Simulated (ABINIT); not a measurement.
Two runs on KI (Cmcm).

```xyz
4
Lattice="2.5127 -4.2552 0.0000 2.5127 4.2552 0.0000 0.0000 0.0000 8.6766" Properties=species:S:1:pos:R:3 pbc="T T T"
K     2.5127    0.0000    4.3383
K     2.5127    0.0000    0.0000
I     2.5127   -2.8955    2.1691
I     2.5127    2.8955    6.5074
```

The cell and positions are those that the Materials Project relaxed with its own functionals (PBE, PBE+U or r2SCAN), kept fixed. This is not the form that KI usually takes at ambient conditions. Spin-orbit coupling is left out unless a run names it.

The first (ABINIT, G0W0 on LDA, norm-conserving files, 3×3×1 mesh, 138 bands, screening to 106.1 eV, Godby-Needs plasmon pole) moved the gap on the mesh from 3.39 eV to 5.56 eV.

What gap does the second give (ABINIT, evGW0 on LDA, norm-conserving files, 3×3×1 mesh, 138 bands, screening to 106.1 eV, Godby-Needs plasmon pole, carried to self-consistency)?

5.86 eV, that is +0.30 eV from the first. Updating the levels in G widens the gap a little.

The 3×3×1 mesh is coarse for this cell, which bears on the long-range parts of exchange and screening.

The many-body steps are scalar-relativistic: spin-orbit coupling is not in them.

Wall times in the study that this comes from, which may hold more runs than are used here (ABINIT, LDA, KI, 4 atoms, cutoff 32 Ha), all on 8 MPI ranks of Arm Neoverse N1, shared host:

| run | k-mesh | bands | screening cutoff | frequencies | runs | wall time |
| --- | --- | --- | --- | --- | --- | --- |
| SCF | 6×6×4 | – | – | – | 1 | 78 s |
| states at fixed density | 3×3×1 | 150 | – | – | 1 | 1.7 min |
| screening | 3×3×1 | 138 | 3.9 Ha | plasmon pole | 1 | 30 s |
| G0W0 self-energy | 3×3×1 | 138 | 3.9 Ha | plasmon pole | 1 | 10 s |
| evGW0 self-energy, one cycle | 3×3×1 | 138 | 3.9 Ha | plasmon pole | 3 | 91 s each |

Each time is that of one step. Some steps read the files of earlier runs, which need not all be listed here.

[Paths, hosts, dates, memory and timing lines, banners, echoed tables and standing remarks are left out of the program output.]

[Logs are printed without paths, hosts, clocks, repeated set-up lines and the standing remarks that a program may print on its own settings, such as how far it seeks lower states.]

[Runs of the session that timed out or met a known fault of the program may be left out.]

[Hosts, paths, dates, database ids (printed as entryN), source tags and the programs' standing remarks are cut or masked in the printed files.]

[G0W0 gaps are taken among the corrected bands and points alone; a level outside them can change the order at an edge.]

[Where the unnamed code stands beside ABINIT at settings called matched, ABINIT's density can come from a denser mesh and the files from another edition; pairs whose starting gaps differed by over 0.03 eV were left out, so agreement reads better than it is.]
